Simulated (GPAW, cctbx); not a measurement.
# VSe2: deformation density and structure factors from DFT

Question: by how much does bonding change the X-ray structure factors of VSe2, how firmly does DFT give the change, and what does a routine refinement make of it?

**Measured cell.** a = 3.356 Å, c = 6.104 Å, by powder X-ray diffraction (“Electronic transport and specific heat of 1T- VSe2”, 2008, arxiv:0808.1332).

The structure was built from the CdI2 structure type, with a starting volume within about 10 % of a database entry's, and then relaxed; it need not be the stable form. All numbers below are calculated, apart from the measured values cited.

**1. Relax the structure**

The density hangs on the geometry, so cell and atoms are relaxed first, with the symmetry held. The cutoff is set higher than for the density because stress converges slowly with plane waves.

Settings: GPAW 26.7.0, PBE, 570 eV, 5×5×3 k-points (along the axes of the calculation cell), Fermi–Dirac width 0.05 eV, spin-polarised, BFGS to 0.03 eV/Å.

```text
cell
1.0
     3.636040351    0.000000000    0.000000000
    -1.818020176    3.148903313    0.000000000
     0.000000000    0.000000000    5.788651075
V Se
1 2
Direct
0.000000000 0.000000000 0.000000000
0.333333333 0.666666667 0.250000000
0.666666667 0.333333333 0.750000000
```

```console
$ OMP_NUM_THREADS=1 mpirun -n 4 gpaw python run.py > gpaw.log
```

```text
BFGS:    0      -17.343603        0.788836
BFGS:    1      -17.360899        0.717775
BFGS:    2      -17.466924        0.773868
BFGS:    3      -17.495405        0.835066
...
BFGS:   10      -17.573082        0.354253
BFGS:   11      -17.589041        0.198811
BFGS:   12      -17.595191        0.015837
cell  3.3456 3.3456 6.8160  90.00 90.00 120.00
volume 66.072 A^3, largest force 0.004 eV/A, largest stress 0.12 GPa
```

The cell moved far, while the k-mesh and basis were chosen for the start, so the final shape may be somewhat biased.

After 12 steps the volume has changed by -0.3 % and the energy by -0.252 eV; the largest stress left is 0.12 GPa. It took 62 s on 4 cores of Arm Neoverse V2 (shared host), peak memory 0.92 GiB.

Relaxed structure: P-3m1 (no. 164), a = 3.3456 Å, b = 3.3456 Å, c = 6.8160 Å, α = 90.00°, β = 90.00°, γ = 120.00°.

```csv
atom,mult.,x,y,z
Se1,2,1/3,2/3,0.2321
V1,1,0,0,0
```

The relaxed a is -0.3 % from the measured value and c +11.7 %; the calculation has no thermal expansion or zero-point motion.

**2. Density and charge transfer**

X-rays see the whole electron density, so the PAW density is rebuilt with its core regions. Subtracting spherical free atoms from the same code cancels the cores and leaves the deformation density Δρ, the part due to bonding.

Settings: PBE, 450 eV, 7×7×3 k-points (along the axes of the calculation cell), Fermi–Dirac width 0.05 eV, spin-polarised; primitive cell of 3 atoms.

```console
$ OMP_NUM_THREADS=1 mpirun -n 4 gpaw python run.py > gpaw.log
```

```text
|iter:   1|       0s |  -17.676127 | +0.24 |       |  +2.0019|
|iter:   2|       1s |  -17.634367 | -1.22 | -1.00 |  +1.9470|
|iter:   3|       1s |  -21.302620 | -0.59 | -1.02 |  +1.0356|
...
|iter:  12|       6s |  -17.581768c| -6.34 | -3.84 |  +0.6542|
|iter:  13|       7s |  -17.581766c| -7.36 | -4.55c|  +0.6537|
|iter:  14|       7s |  -17.581765c| -7.68c| -4.94c|  +0.6536|
```

```text
grid (36, 36, 70)  electrons 91.000  moved by bonding 0.579 e
deformation density beyond 0.5 A of the nuclei: max 0.093, min -0.128 e/A^3
atom        x       y       z   Voronoi charge  moment
Se1    0.3333  0.6667  0.2321      0.002      -0.04
Se2    0.6667  0.3333  0.7679      0.002      -0.04
V 3    0.0000  0.0000  0.0000     -0.003       0.67
mean inner potential of superposed free atoms 16.202 V
total magnetic moment 0.654 muB
```

Deformation density in a plane through the shortest contact of the Se atom at the origin, in 0.01 e/Å³ (clipped at ±99); x from -1.6 to 4.1 Å, y from 2.4 down to -2.4 Å:

```text
 -2   9   7   7   .   .   .   5   8   7  -5   .   .   1  -1  -1
  0   5   4   1   4   2  -6  -3   4   5  -3  -6  -4  -3  -2  -2
 -1   1   2   2   4   4  -2  -2   1   3   5   6   5   2   0  -1
 -1   0   1   5   9   8   4   1   0   1   4   8   7   3   1   0
 -1  -1   0   2   3   3   4   3   0  -4  -1   6   2   1   2   1
 -1  -2  -2  -3   .  -7  -1   6   3  -3 -11   .   3   2   6   5
 -1  -1   1   0   .   .  -1   9   7   8   .   .   4   6   9   6
 -1   0   3   5   .  -3   0   7   5   2   1   .  -6  -1   5   5
  0   0   1   3   1  -2   0   2   2   1   5   4  -4  -2   2   4
  0   0   0   0  -1  -2  -1   0   2   5   8   7   3   1   1   2
  0   0  -1  -1  -1  -1  -1  -1   0   3   6   5   4   3   0  -3
 -1   0   0  -1  -1  -1  -1  -2  -2  -3  -5  -7   1   5   2  -4
 -1   0   0   0  -1  -1  -1  -1   0   .   .   .   0   9   6   7
```

Atoms in or within 0.15 Å of the plane: Se (0.0, 0.0), V (2.5, 0.0) Å. Dots mark points within about 0.45 Å of a nucleus; large values next to them are atomic features.

Hardly any net charge crosses the Voronoi midplanes, which need not mean no transfer: free-atom tails already reach into the neighbours' cells. Along the shortest contact from the Se atom at the map's origin, Se–V at 2.50 Å, Δρ is +0.09 e/Å³ at the midpoint and highest, +0.09, 1.12 Å from Se (points within 0.5 Å of a nucleus left out): a bond charge, the mark of covalency. At the midpoints of other shortest contacts it is 0.00 (Se–Se, 3.35 Å) e/Å³. Point values carry grid noise of about 0.01 e/Å³. The cell's moment is 0.65 μB; the largest inside an atomic sphere is 0.67 μB. The run needed 14 iterations, 10 s.

**3. From the density to structure factors**

The Fourier components of Δρ, added to those of the free atoms, give the static X-ray structure factors; the Mott–Bethe relation turns them into the Fourier components V of the potential that fast electrons feel.

```text
static structure factors of the conventional cell: F in electrons, V (Mott-Bethe) in volts
   h  k  l      d  |F| table  |F| free   |F| DFT   change   |V| free  |V| DFT  change %
   0  0  1  6.8160    28.770    28.807    28.989    0.183     5.937    5.349     -9.9
   0  0  2  3.4080    38.389    38.433    38.477    0.044     3.905    3.870     -0.9
   1  0  0  2.8974    10.246    10.317    10.315   -0.002     0.398    0.399      0.3
   1  0  1  2.6665    32.987    33.089    33.211    0.122     3.084    3.023     -1.9
   1  0 -1  2.6665    61.618    61.589    61.698    0.109     7.942    7.889     -0.7
   0  0  3  2.2720     0.967     1.046     1.341    0.296     0.532    0.638     19.9
   1  0  2  2.2074    31.385    31.319    31.191   -0.129     3.940    3.984      1.1
   1  0 -2  2.2074    51.429    51.370    51.244   -0.127     6.062    6.105      0.7
   1  0  3  1.7879    61.710    61.620    61.378   -0.242     6.256    6.310      0.9
   1  0 -3  1.7879    16.617    16.632    16.685    0.053     1.030    1.018     -1.1
   0  0  4  1.7040    56.530    56.440    56.073   -0.367     5.593    5.667      1.3
   1  1  0  1.6728    60.721    60.624    60.532   -0.092     5.897    5.915      0.3
   1  1  1  1.6246    18.995    18.958    18.842   -0.116     2.141    2.162      1.0
   1  1  2  1.5017    30.268    30.205    30.206    0.001     2.045    2.045     -0.0
```

The largest X-ray change is -0.37 e on 004, 0.7 % of |F|. For electrons V goes as (Z − F)/g², and among components above 0.1 V the largest relative change is this: |V| of 003 moves by +19.9 % (0.53 to 0.64 V) against +28.3 % in |F|. The last three rows still change by up to 0.12 e; the table stops while the angles are still low. The tabulated Hartree–Fock atoms differ from the free DFT atoms by up to 0.10 e, so the choice of reference atom matters too.

**4. Which functional?**

The same geometry is run with other functionals, to see whether the bonding signal is larger than the spread between approximations. Free atoms are LDA for LDA and PBE otherwise; meta-GGAs and hybrids keep PBE cores. Any other changed setting is in the row's label.

| run | ΔF 004 (e) | ΔF 003 (e) | ΔF 103 (e) | q(V) (e) | moved (e) | time |
| --- | --- | --- | --- | --- | --- | --- |
| PBE | -0.367 | +0.296 | -0.242 | -0.003 | 0.579 | 10 s |
| LDA | -0.361 | +0.303 | -0.237 | -0.011 | 0.555 | 9.7 s |
| revPBE | -0.369 | +0.286 | -0.247 | +0.003 | 0.596 | 10 s |
| r2SCAN | -0.373 | +0.306 | -0.242 | +0.067 | 0.622 | 29 s |
| PBE 4×4×2 | -0.371 | +0.296 | -0.249 | -0.012 | 0.581 | 8.1 s |
| PBE 300 eV | -0.368 | +0.298 | -0.243 | +0.026 | 0.580 | 6 s |
| PBE 650 eV | -0.366 | +0.295 | -0.242 | +0.010 | 0.582 | 12 s |
| PBE 3×3×2 | -0.354 | +0.255 | -0.246 | -0.018 | 0.558 | 8.4 s |
| PBE 150 eV (unsound) | -0.402 | +0.321 | -0.275 | 0.000 | 0.611 | 4.1 s |

At the base's settings ΔF(004) spans -0.373 to -0.361 e, a spread of 3 % of the PBE value; over the three listed reflections the spread is at most 7 %, so sign and size hold across the functionals. The magnetic state differs between the runs (cell moments PBE 0.65, LDA 0.54, revPBE 0.69, r2SCAN 1.07, PBE 4×4×2 0.12, PBE 300 eV 0.65, PBE 650 eV 0.65, PBE 3×3×2 0.00 μB), and that enters the spread. HSE06 4×4×2 gave no result (timeout). The run marked unsound (cutoff far too low) misses ΔF(004) by 0.035 e. Times are from shared hosts.

**5. Refining ordinary atoms against data with bonding**

Routine crystallography fits spherical atoms. To see the bias, intensities are simulated from tabulated atoms plus the DFT change ΔF, so that bonding alone can misfit (3012 reflections of the full sphere, merged to the counts below, to 0.45 Å, 0.5 % proportional noise plus counting noise, assumed isotropic U as listed, Δρ smeared by the mean U) and refined with cctbx over different ranges.

| range | data | R1 | GooF | U Se1 (true 0.0048) | U V1 (true 0.0055) | largest shift (Å) | Δρ max, min (e/Å³) |
| --- | --- | --- | --- | --- | --- | --- | --- |
| all data | 334 | 0.0032 | 1.08 | 0.0048 | 0.0055 | 0.0001 | 0.20, -0.23 |
| low resolution, d > 0.84 | 64 | 0.0031 | 1.56 | 0.0048 | 0.0056 | 0.0002 | 0.09, -0.08 |
| high order, d < 0.75 | 248 | 0.0034 | 0.87 | 0.0048 | 0.0055 | 0.0001 | 0.11, -0.16 |
| occupancies free, d > 0.7 | 102 | 0.0027 | 1.35 | 0.0047 | 0.0055 | 0.0000 | 0.11, -0.12 |

With all data GooF is 1.08, diluted by the many high-angle data; the misfit shows at low resolution; the top residual peak lies 1.12 Å from Se and 1.41 Å from V, between them. No U is off by more than 3 s.u. at low resolution. With Se1 held at 1 and the scale free, the other occupancies refine to V1 0.999(0.002), within three s.u. of full.

**6. Answer**

Bonding moves 0.58 e in the primitive cell of VSe2 and changes the structure factors of the conventional cell in the table above by at most 0.37 e (004, 0.7 %). The shortest bond, Se–V, has Δρ = +0.09 e/Å³ at its midpoint, a covalent bond charge. At the base's settings ΔF(004) spans -0.373 to -0.361 e, a spread of 3 % of the PBE value; over the three listed reflections the spread is at most 7 %, so sign and size hold across the functionals. With all data GooF is 1.08, diluted by the many high-angle data. Limits: static density, frozen cores, no spin–orbit coupling; a ferromagnetic start is the only order tried, and the real ground state may be antiferromagnetic or insulating.

[Outputs are excerpts: Python notices, other lines and further rows are left out; steps that failed or that the build refused (PBEsol, TPSS) are not shown.]

[Logs are printed without paths, hosts, clocks, repeated set-up lines and the standing remarks that a program may print on its own settings, such as how far it seeks lower states.]
